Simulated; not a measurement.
# ZnS (Wurtzite-2H, P6_3mc): in-plane stress against strain, fitted and tested on a withheld row

The database entry behind the starting cell differs from later determinations by our own check (about 0.4 % short), so it need not match the best structure at ambient conditions.

System: ZnS (Wurtzite-2H, P6_3mc), 2 S and 2 Zn in the cell. From the study “ZnS (Wurtzite-2H, P6_3mc): modes against biaxial strain in the (0001) plane, that of a and b”.

Method: DFT LDA, scalar-relativistic, plane waves, PAW; PAW set soft_1. Settings shared by all rows: cutoff 420 eV. The PAW files were made for PBE; the program adapts parts of them to the functional of the run, but their partial waves stay those of PBE, an approximation that was not tested in this session. Only the zone centre was solved, so an instability at another wavevector cannot show here.

Stress is positive in compression; energies are extrapolated to zero smearing, and E0 is that at rest; the axis is the normal of the plane; the edges not held and the atoms are relaxed in each cell.

The table, with one value held back:

| strain (%) | in-plane stress (GPa) |
| --- | --- |
| -4 | 7.54 |
| -3 | 5.53 |
| -2 | 3.60 |
| -1 | 1.76 |
| 0 | 0.00 |
| 1 | ? |
| 2 | -3.23 |
| 3 | -4.69 |
| 4 | -6.04 |

**Question.** What in-plane stress should the row at strain = 1 % hold? Fit a suitable law to the other rows.

**Law.** Hooke's law makes the stress proportional to the strain at first, and higher-order elasticity bends the line, so a cubic is fitted; stress is positive in compression. In symbols, σ = c0 + c1 x + c2 x² + c3 x³, x in %, with in-plane stress in GPa.

**Fit.** Least squares on 8 rows gives c0 = -5.7643e-4, c1 = -1.7113, c2 = 0.046851 and c3 = 8.6464e-4.

| strain (%) | computed | fit | computed − fit |
| --- | --- | --- | --- |
| -4 | 7.54 | 7.539 | 0.001 |
| -3 | 5.53 | 5.532 | -0.002 |
| -2 | 3.60 | 3.603 | -0.003 |
| -1 | 1.76 | 1.757 | 0.003 |
| 0 | 0.00 | -0.001 | 0.001 |
| 2 | -3.23 | -3.229 | -0.001 |
| 3 | -4.69 | -4.689 | -0.001 |
| 4 | -6.04 | -6.041 | 0.001 |

The slope at zero strain gives a biaxial modulus of −100 c1 = 171 GPa in the (0001) plane, that of a and b.

**Prediction.** At strain = 1 % the law predicts -1.664 GPa. The computed value is -1.67 GPa, within one unit of its last digit of the prediction. The row lies between fitted rows, so this is an interpolation. The miss is of the size of the rounding of the printed values.

Measured cost of this study's runs, whether or not they are used above (LDA, ZnS, 4 atoms, cutoff 420 eV), all on 8 threads of Intel Xeon at 2.70GHz, shared host:

| run | k-mesh | runs | wall time |
| --- | --- | --- | --- |
| cell relaxation | 9×9×6 | 1 | 13 s |
| cell relaxation | 12×12×8 | 9 | 7 to 21 s each |
| DFPT phonons | 12×12×8 | 9 | 94 s to 2.3 min each |

[Hosts, paths, dates, database ids (printed as entryN), source tags and the programs' standing remarks are cut or masked in the printed files.]
